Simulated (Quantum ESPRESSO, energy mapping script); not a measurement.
**VOF2 monolayer: exchange couplings from total energies**

How strongly do the moments of VOF2 monolayer couple under PBE+U (3.68 eV), QE, GBRV? The plan is to run several orders and fit a Heisenberg model.

Program: Quantum ESPRESSO 7.5. Level of theory: PBE with U = 3.68 eV on V d, ortho-atomic projectors; plane waves, U on orthogonalised atomic orbitals unless named otherwise, collinear spin, no spin–orbit coupling. Results are calculated unless marked as measured.

## (1) The structure

The cell holds 4 atoms: 1 V, 1 O and 2 F. Cell: a = 3.085 Å, b = 3.732 Å, c = 17.495 Å, α = 90.0°, β = 90.0°, γ = 90.0°. It derives from VOF2. one layer cut from the bulk crystal, unrelaxed, 15 A of vacuum. Vacuum lies along c.

The cell comes from a database of computed structures, and need not be the one that the compound takes in experiment.

A Hubbard U penalises fractional filling of the shell. It raises the cost of virtual hops to the neighbours, so couplings that rest on such hops usually weaken. These runs use Quantum ESPRESSO.

## (2) Which atoms carry moments

One run in the crystal's own cell, under PBE with U = 2.72 eV on V d, ortho-atomic projectors, Quantum ESPRESSO with GBRV potentials, shows which elements keep a moment. Transition or f elements with 0.3 μB or more enter the spin model; moments induced on other atoms do not.

The input, pw.in:

```
&control
  calculation = 'scf'
  prefix = 'pw'
  outdir = './tmp/'
  pseudo_dir = './pseudo/'
  verbosity = 'low'
/
&system
  ibrav = 0
  nat = 4
  ntyp = 3
  ecutwfc = 45
  ecutrho = 360
  nbnd = 26
  occupations = 'smearing'
  smearing = 'fd'
  degauss = 0.00367493
  nspin = 2
  starting_magnetization(1) = 0.1538
/
&electrons
  conv_thr = 1.0e-08
  electron_maxstep = 120
  mixing_beta = 0.3
  mixing_mode = 'plain'
/
ATOMIC_SPECIES
  V 50.9415 V.upf
  O 15.9990 O.upf
  F 18.9984 F.upf
CELL_PARAMETERS angstrom
  3.08513700 0.00000000 0.00000000
  0.00000000 3.73186600 0.00000000
  0.00000000 0.00000000 17.49512100
ATOMIC_POSITIONS crystal
  V 0.48022100 0.46886400 0.50000000
  O 0.48022100 0.01824700 0.50000000
  F 0.98022100 0.52272900 0.42869100
  F 0.98022100 0.52272900 0.57130900
K_POINTS automatic
  7 6 1 0 0 0
HUBBARD {ortho-atomic}
U V-3d 2.72
```

On the command line:

```console
OMP_NUM_THREADS=1 mpirun -n 4 pw.x -nk 4 -in pw.in > pw.out
```

The program printed:

```text
Program PWSCF v.7.5 starts
[...]
unit-cell volume          =    1359.2960 (a.u.)^3
     number of atoms/cell      =            4
[...]
number of electrons       =        33.00
     number of Kohn-Sham states=           26
     kinetic-energy cutoff     =      45.0000  Ry
     charge density cutoff     =     360.0000  Ry
     scf convergence threshold =      1.0E-08
[...]
Exchange-correlation=  SLA  PW   PBX  PBC
[...]
Hubbard projectors: ortho-atomic
     Hubbard parameters of DFT+U (Dudarev formulation) in eV:
[...]
atomic species   magnetization
[...]
2 Sym. Ops. (no inversion) found
[...]
number of k points=    22  Fermi-Dirac smearing, width (Ry)=  0.0037
[...]
Number of occupied Hubbard levels =    3.0000
     Atomic wfc used for Hubbard projectors are orthogonalized
[...]
iteration #  1     ecut=    45.00 Ry     beta= 0.30
[...]
Number of occupied Hubbard levels =    2.1221
[...]
total energy              =    -274.36166799 Ry
     estimated scf accuracy    <       1.46414785 Ry
     total magnetization       =     1.00 Bohr mag/cell
     absolute magnetization    =     1.33 Bohr mag/cell
     iteration #  2     ecut=    45.00 Ry     beta= 0.30
[...]
total energy              =    -274.56976096 Ry
     estimated scf accuracy    <       0.94485817 Ry
     total magnetization       =     1.00 Bohr mag/cell
     absolute magnetization    =     2.12 Bohr mag/cell
     iteration #  3     ecut=    45.00 Ry     beta= 0.30
[...]
total energy              =    -274.72739794 Ry
     estimated scf accuracy    <       0.14567858 Ry
     total magnetization       =     1.00 Bohr mag/cell
     absolute magnetization    =     1.49 Bohr mag/cell
[...]
total energy              =    -274.75159036 Ry
[...]
iteration # 14     ecut=    45.00 Ry     beta= 0.30
[...]
total energy              =    -274.75159046 Ry
     estimated scf accuracy    <       0.00000001 Ry
     total magnetization       =     1.00 Bohr mag/cell
     absolute magnetization    =     1.39 Bohr mag/cell
     iteration # 15     ecut=    45.00 Ry     beta= 0.30
[...]
Magnetic moment per site  (integrated on atomic sphere of radius R)
     atom   1 (R=0.225)  charge=  8.6998  magn=  0.8012
     atom   2 (R=0.225)  charge=  4.6421  magn= -0.1406
     atom   3 (R=0.267)  charge=  6.4901  magn= -0.0010
[...]
occupation matrix ns (before diag.):
[...]
SPIN  2
     eigenvalues:
[...]
eigenvectors (columns):
[...]
occupation matrix ns (before diag.):
[...]
0.091 -0.000 -0.000  0.262  0.000
      -0.000 -0.000  0.000  0.000  0.214
     Number of occupied Hubbard levels =    3.1159
 ------ SPIN UP ------------
          k = 0.0000 0.0000 0.0000 (  6949 PWs)   bands (ev):
   -70.2116 -44.1679 -43.9353 -43.8983 -27.2987 -26.7226 -21.7981 -10.4572
    -9.6292  -8.5169  -8.4530  -8.0446  -7.6241  -6.6547  -6.6097  -5.9599
    -5.2957  -3.2419  -3.0673  -1.8313  -0.7456   1.8722   2.3934   2.7259
     3.9703   4.3343
          k = 0.0000 0.1378 0.0000 (  6935 PWs)   bands (ev):
[...]
4.2464   4.6936
          k = 0.0000 0.2756 0.0000 (  6923 PWs)   bands (ev):
[...]
5.0605   5.7084
          k = 0.0000-0.4134 0.0000 (  6912 PWs)   bands (ev):
[...]
k = 0.1429-0.4134 0.0000 (  6896 PWs)   bands (ev):
[...]
k = 0.2857-0.4134 0.0000 (  6896 PWs)   bands (ev):
[...]
k =-0.1429 0.1378 0.0000 (  6939 PWs)   bands (ev):
[...]
k =-0.1429 0.2756 0.0000 (  6906 PWs)   bands (ev):
[...]
k =-0.2857 0.1378 0.0000 (  6941 PWs)   bands (ev):
[...]
------ SPIN DOWN ----------
[...]
k = 0.2857-0.4134 0.0000 (  6896 PWs)   bands (ev):
[...]
k = 0.4286 0.1378 0.0000 (  6944 PWs)   bands (ev):
[...]
k = 0.4286 0.2756 0.0000 (  6915 PWs)   bands (ev):
[...]
k = 0.4286-0.4134 0.0000 (  6916 PWs)   bands (ev):
[...]
k =-0.4286 0.1378 0.0000 (  6944 PWs)   bands (ev):
[...]
7.0341   7.3372
          k =-0.4286 0.2756 0.0000 (  6915 PWs)   bands (ev):
[...]
-9.5624  -9.1882  -9.0931  -8.8017  -8.1076  -7.7689  -7.0656  -6.3840
    -1.4321  -1.3537  -0.8869  -0.7627   1.1183   5.9588   6.2613   6.8963
     7.8398   7.9702
     the Fermi energy is    -4.2744 ev
!    total energy              =    -274.75159048 Ry
     estimated scf accuracy    <          1.2E-09 Ry
     smearing contrib. (-TS)   =      -0.00000000 Ry
     internal energy E=F+TS    =    -274.75159048 Ry
     The total energy is F=E-TS. E is the sum of the following terms:
     one-electron contribution =   -1376.18098621 Ry
     hartree contribution      =     690.24151801 Ry
     xc contribution           =     -45.41622141 Ry
     ewald contribution        =     456.44669989 Ry
     Hubbard energy            =       0.15739924 Ry
     total magnetization       =     1.00 Bohr mag/cell
     absolute magnetization    =     1.39 Bohr mag/cell
     convergence has been achieved in  15 iterations
=------------------------------------------------------------------------------=
   JOB DONE.
=------------------------------------------------------------------------------=
```

Wall time 49 s (4 MPI ranks of Arm Neoverse V1, shared host); peak memory 1.1 GiB; 3.2 min of CPU time.

Spin moment in the sphere by atom:

```tsv
atom	spin moment in the sphere (μB)
V1	0.801
O2	-0.141
F3	-0.001
F4	-0.001
```

The run ends ferromagnetic; V carries the moments.

## (3) Order 1: parallel, cell A of 8 atoms

The parallel order is the zero of energy for this cell and mesh.

The potential files are GBRV's for PBE; pw.x takes the functional from them.

The input, pw.in:

```
&control
  calculation = 'scf'
  prefix = 'pw'
  outdir = './tmp/'
  pseudo_dir = './pseudo/'
  verbosity = 'low'
/
&system
  ibrav = 0
  nat = 8
  ntyp = 3
  ecutwfc = 45
  ecutrho = 360
  nbnd = 48
  occupations = 'smearing'
  smearing = 'fd'
  degauss = 0.00367493
  nspin = 2
  starting_magnetization(1) = 0.1538
/
&electrons
  conv_thr = 2.0e-08
  electron_maxstep = 120
  mixing_beta = 0.3
  mixing_mode = 'plain'
/
ATOMIC_SPECIES
  V 50.9415 V.upf
  O 15.9990 O.upf
  F 18.9984 F.upf
CELL_PARAMETERS angstrom
  6.17027400 0.00000000 0.00000000
  0.00000000 3.73186600 0.00000000
  0.00000000 0.00000000 17.49512100
ATOMIC_POSITIONS crystal
  V 0.24011050 0.46886400 0.50000000
  V 0.74011050 0.46886400 0.50000000
  O 0.24011050 0.01824700 0.50000000
  O 0.74011050 0.01824700 0.50000000
  F 0.49011050 0.52272900 0.42869100
  F 0.99011050 0.52272900 0.42869100
  F 0.49011050 0.52272900 0.57130900
  F 0.99011050 0.52272900 0.57130900
K_POINTS automatic
  4 6 1 0 0 0
HUBBARD {ortho-atomic}
U V-3d 3.68
```

The program printed:

```text
[banner, memory and clock lines left out]
Program PWSCF v.7.5 starts
[...]
unit-cell volume          =    2718.5921 (a.u.)^3
     number of atoms/cell      =            8
[...]
number of electrons       =        66.00
     number of Kohn-Sham states=           48
     kinetic-energy cutoff     =      45.0000  Ry
     charge density cutoff     =     360.0000  Ry
     scf convergence threshold =      2.0E-08
[...]
Exchange-correlation=  SLA  PW   PBX  PBC
[...]
Hubbard projectors: ortho-atomic
     Hubbard parameters of DFT+U (Dudarev formulation) in eV:
[...]
atomic species   magnetization
[...]
2 Sym. Ops. (no inversion) found
[...]
number of k points=    14  Fermi-Dirac smearing, width (Ry)=  0.0037
[...]
Number of occupied Hubbard levels =    6.0000
     Atomic wfc used for Hubbard projectors are orthogonalized
[...]
iteration #  1     ecut=    45.00 Ry     beta= 0.30
[...]
Number of occupied Hubbard levels =    4.2076
[...]
total energy              =    -548.59499450 Ry
     estimated scf accuracy    <       2.98370521 Ry
     total magnetization       =     2.00 Bohr mag/cell
     absolute magnetization    =     2.79 Bohr mag/cell
     iteration #  2     ecut=    45.00 Ry     beta= 0.30
[...]
total energy              =    -549.07327998 Ry
     estimated scf accuracy    <       1.58673812 Ry
     total magnetization       =     2.00 Bohr mag/cell
     absolute magnetization    =     4.41 Bohr mag/cell
     iteration #  3     ecut=    45.00 Ry     beta= 0.30
[...]
total energy              =    -549.34006090 Ry
     estimated scf accuracy    <       0.27432662 Ry
     total magnetization       =     2.00 Bohr mag/cell
     absolute magnetization    =     3.13 Bohr mag/cell
     iteration #  4     ecut=    45.00 Ry     beta= 0.30
[...]
total energy              =    -549.38509631 Ry
     estimated scf accuracy    <       0.05709982 Ry
     total magnetization       =     2.00 Bohr mag/cell
     absolute magnetization    =     3.35 Bohr mag/cell
     iteration #  5     ecut=    45.00 Ry     beta= 0.30
[...]
total energy              =    -549.39150085 Ry
     estimated scf accuracy    <       0.01340531 Ry
     total magnetization       =     2.00 Bohr mag/cell
     absolute magnetization    =     3.30 Bohr mag/cell
     iteration #  6     ecut=    45.00 Ry     beta= 0.30
[...]
total energy              =    -549.39144422 Ry
     estimated scf accuracy    <       0.00375674 Ry
     total magnetization       =     2.00 Bohr mag/cell
     absolute magnetization    =     3.23 Bohr mag/cell
     iteration #  7     ecut=    45.00 Ry     beta= 0.30
[...]
total energy              =    -549.39232845 Ry
     estimated scf accuracy    <       0.00131064 Ry
     total magnetization       =     2.00 Bohr mag/cell
     absolute magnetization    =     3.12 Bohr mag/cell
     iteration #  8     ecut=    45.00 Ry     beta= 0.30
[...]
total energy              =    -549.39260127 Ry
     estimated scf accuracy    <       0.00019008 Ry
     total magnetization       =     2.00 Bohr mag/cell
     absolute magnetization    =     3.08 Bohr mag/cell
     iteration #  9     ecut=    45.00 Ry     beta= 0.30
[...]
total energy              =    -549.39267762 Ry
     estimated scf accuracy    <       0.00011753 Ry
     total magnetization       =     2.00 Bohr mag/cell
     absolute magnetization    =     3.06 Bohr mag/cell
     iteration # 10     ecut=    45.00 Ry     beta= 0.30
[...]
total energy              =    -549.39274974 Ry
     estimated scf accuracy    <       0.00011206 Ry
     total magnetization       =     2.00 Bohr mag/cell
     absolute magnetization    =     3.00 Bohr mag/cell
     iteration # 11     ecut=    45.00 Ry     beta= 0.30
[...]
total energy              =    -549.39281886 Ry
     estimated scf accuracy    <       0.00003816 Ry
     total magnetization       =     2.00 Bohr mag/cell
     absolute magnetization    =     2.96 Bohr mag/cell
     iteration # 12     ecut=    45.00 Ry     beta= 0.30
[...]
total energy              =    -549.39283470 Ry
     estimated scf accuracy    <       0.00000966 Ry
     total magnetization       =     2.00 Bohr mag/cell
     absolute magnetization    =     2.92 Bohr mag/cell
     iteration # 13     ecut=    45.00 Ry     beta= 0.30
[...]
total energy              =    -549.39284327 Ry
     estimated scf accuracy    <       0.00000081 Ry
     total magnetization       =     2.00 Bohr mag/cell
     absolute magnetization    =     2.90 Bohr mag/cell
     iteration # 14     ecut=    45.00 Ry     beta= 0.30
[...]
total energy              =    -549.39284406 Ry
[...]
atom   5 (R=0.133)  charge=  6.4940  magn= -0.0047
     atom   6 (R=0.133)  charge=  6.4940  magn= -0.0047
     atom   7 (R=0.133)  charge=  6.4940  magn= -0.0047
     atom   8 (R=0.133)  charge=  6.4940  magn= -0.0047
     End of self-consistent calculation
     =================== HUBBARD OCCUPATIONS ===================
     ------------------------ ATOM    1 ------------------------
     Tr[ns(  1)] (up, down, total) =   2.14405  0.94143  3.08548
     Atomic magnetic moment for atom   1 =   1.20262
     SPIN  1
     eigenvalues:
       0.207  0.284  0.311  0.351  0.991
     eigenvectors (columns):
      -0.000  0.000 -0.000  0.416 -0.910
      -1.000 -0.000  0.000 -0.000 -0.000
      -0.000  1.000 -0.000 -0.000 -0.000
      -0.000  0.000 -0.000  0.910  0.416
      -0.000 -0.000 -1.000 -0.000  0.000
     occupation matrix ns (before diag.):
       0.880  0.000  0.000 -0.242 -0.000
       0.000  0.207 -0.000 -0.000 -0.000
       0.000 -0.000  0.284 -0.000  0.000
      -0.242 -0.000 -0.000  0.462  0.000
[...]
SPIN  2
     eigenvalues:
[...]
eigenvectors (columns):
[...]
occupation matrix ns (before diag.):
[...]
------------------------ ATOM    2 ------------------------
     Tr[ns(  2)] (up, down, total) =   2.14406  0.94143  3.08549
     Atomic magnetic moment for atom   2 =   1.20262
     SPIN  1
     eigenvalues:
[...]
eigenvectors (columns):
[...]
occupation matrix ns (before diag.):
[...]
SPIN  2
     eigenvalues:
[...]
eigenvectors (columns):
[...]
occupation matrix ns (before diag.):
       0.101  0.000 -0.000  0.092 -0.000
       0.000  0.185 -0.000 -0.000 -0.000
      -0.000 -0.000  0.191 -0.000  0.000
       0.092 -0.000 -0.000  0.260  0.000
      -0.000 -0.000  0.000  0.000  0.204
     Number of occupied Hubbard levels =    6.1710
 ------ SPIN UP ------------
          k = 0.0000 0.0000 0.0000 ( 13881 PWs)   bands (ev):
   -70.4200 -70.4082 -44.3670 -44.3562 -44.2633 -44.1366 -44.0992 -44.0971
   -27.2865 -26.8870 -26.8292 -26.7086 -21.7578 -21.6028 -10.6293 -10.1792
    -9.5809  -9.1623  -9.0713  -8.5111  -8.4672  -8.4461  -8.2163  -8.0182
    -7.6062  -7.4792  -6.8842  -6.8632  -6.7194  -6.5730  -6.3022  -6.2641
    -5.9221  -5.6724  -3.3141  -3.2363  -3.0923  -3.0463  -1.8776  -1.7493
    -1.3255  -0.6706   1.8673   2.3987   2.7280   3.9750   4.3311   5.7199
          k = 0.0000 0.2756 0.0000 ( 13913 PWs)   bands (ev):
   -70.4198 -70.4083 -44.3755 -44.3644 -44.2627 -44.1360 -44.0987 -44.0966
   -27.2768 -26.8830 -26.8272 -26.7050 -21.6015 -21.4343 -10.6186 -10.1689
    -9.5768  -9.2100  -9.1332  -8.8479  -8.7256  -8.4403  -8.3896  -8.2184
    -7.8740  -7.6004  -7.5274  -7.2944  -6.6417  -6.5505  -6.3433  -6.2732
[...]
k = 0.0000 0.5511 0.0000 ( 13859 PWs)   bands (ev):
[...]
k = 0.0000-0.8267 0.0000 ( 13836 PWs)   bands (ev):
[...]
k = 0.2500 0.0000 0.0000 ( 13897 PWs)   bands (ev):
[...]
k = 0.2500 0.2756 0.0000 ( 13880 PWs)   bands (ev):
[...]
k = 0.2500 0.5511 0.0000 ( 13829 PWs)   bands (ev):
[...]
k = 0.2500-0.8267 0.0000 ( 13800 PWs)   bands (ev):
[...]
k =-0.5000 0.0000 0.0000 ( 13824 PWs)   bands (ev):
[...]
k =-0.5000 0.2756 0.0000 ( 13854 PWs)   bands (ev):
[...]
k =-0.5000 0.5511 0.0000 ( 13858 PWs)   bands (ev):
[...]
k =-0.5000-0.8267 0.0000 ( 13764 PWs)   bands (ev):
[...]
k =-0.2500 0.2756 0.0000 ( 13880 PWs)   bands (ev):
[...]
k =-0.2500 0.5511 0.0000 ( 13829 PWs)   bands (ev):
[...]
------ SPIN DOWN ----------
          k = 0.0000 0.0000 0.0000 ( 13881 PWs)   bands (ev):
[...]
k = 0.0000 0.2756 0.0000 ( 13913 PWs)   bands (ev):
[...]
k = 0.0000 0.5511 0.0000 ( 13859 PWs)   bands (ev):
[...]
k = 0.0000-0.8267 0.0000 ( 13836 PWs)   bands (ev):
[...]
k = 0.2500 0.0000 0.0000 ( 13897 PWs)   bands (ev):
[...]
k = 0.2500 0.2756 0.0000 ( 13880 PWs)   bands (ev):
[...]
k = 0.2500 0.5511 0.0000 ( 13829 PWs)   bands (ev):
[...]
k = 0.2500-0.8267 0.0000 ( 13800 PWs)   bands (ev):
[...]
k =-0.5000 0.0000 0.0000 ( 13824 PWs)   bands (ev):
[...]
k =-0.5000 0.2756 0.0000 ( 13854 PWs)   bands (ev):
[...]
k =-0.5000 0.5511 0.0000 ( 13858 PWs)   bands (ev):
[...]
k =-0.5000-0.8267 0.0000 ( 13764 PWs)   bands (ev):
[...]
k =-0.2500 0.2756 0.0000 ( 13880 PWs)   bands (ev):
[...]
k =-0.2500 0.5511 0.0000 ( 13829 PWs)   bands (ev):
[...]
-27.1895 -26.9192 -26.8105 -26.7141 -21.5027 -21.3707  -9.7718  -9.6788
    -9.5216  -9.5057  -9.4738  -9.1858  -9.0993  -8.8349  -8.7039  -8.6752
    -8.0860  -8.0495  -7.8376  -7.5656  -6.8672  -6.5884  -6.3811  -6.3224
    -1.3256  -1.2379  -1.2333  -1.2253  -0.8551  -0.6156  -0.6146  -0.2089
     0.5813   1.0761   3.6094   3.8129   4.3680   5.3612   5.4145   5.6691
     the Fermi energy is    -4.4487 ev
!    total energy              =    -549.39284421 Ry
     estimated scf accuracy    <          3.2E-09 Ry
     smearing contrib. (-TS)   =      -0.00000000 Ry
     internal energy E=F+TS    =    -549.39284421 Ry
     The total energy is F=E-TS. E is the sum of the following terms:
     one-electron contribution =   -2752.10965023 Ry
     hartree contribution      =    1380.23738418 Ry
     xc contribution           =     -90.83399069 Ry
     ewald contribution        =     912.89339978 Ry
     Hubbard energy            =       0.42001275 Ry
     total magnetization       =     2.00 Bohr mag/cell
     absolute magnetization    =     2.89 Bohr mag/cell
     convergence has been achieved in  16 iterations
```

Run time: 2.6 min. Hardware: 4 MPI ranks; peak memory 2.2 GiB; 10 min of CPU time.

Spin moment in the sphere by atom:

```tsv
atom	spin moment in the sphere (μB)
V1	0.821
V2	0.821
O3	-0.158
O4	-0.158
F5	-0.005
F6	-0.005
F7	-0.005
F8	-0.005
```

The run ends ferromagnetic.

[end of part 1 of 2]

[Logs and program files are shortened in this print: banners, set-up blocks, solver, clock and traceback lines can be left out without a mark of their own.]

[Logs are printed without paths, hosts, clocks, repeated set-up lines and the standing remarks that a program may print on its own settings, such as how far it seeks lower states.]

[Hosts, paths, dates, database ids (printed as entryN), source tags and the programs' standing remarks are cut or masked in the printed files.]

[Where a cell is said to come from a database of computed structures, the database is the Materials Project.]
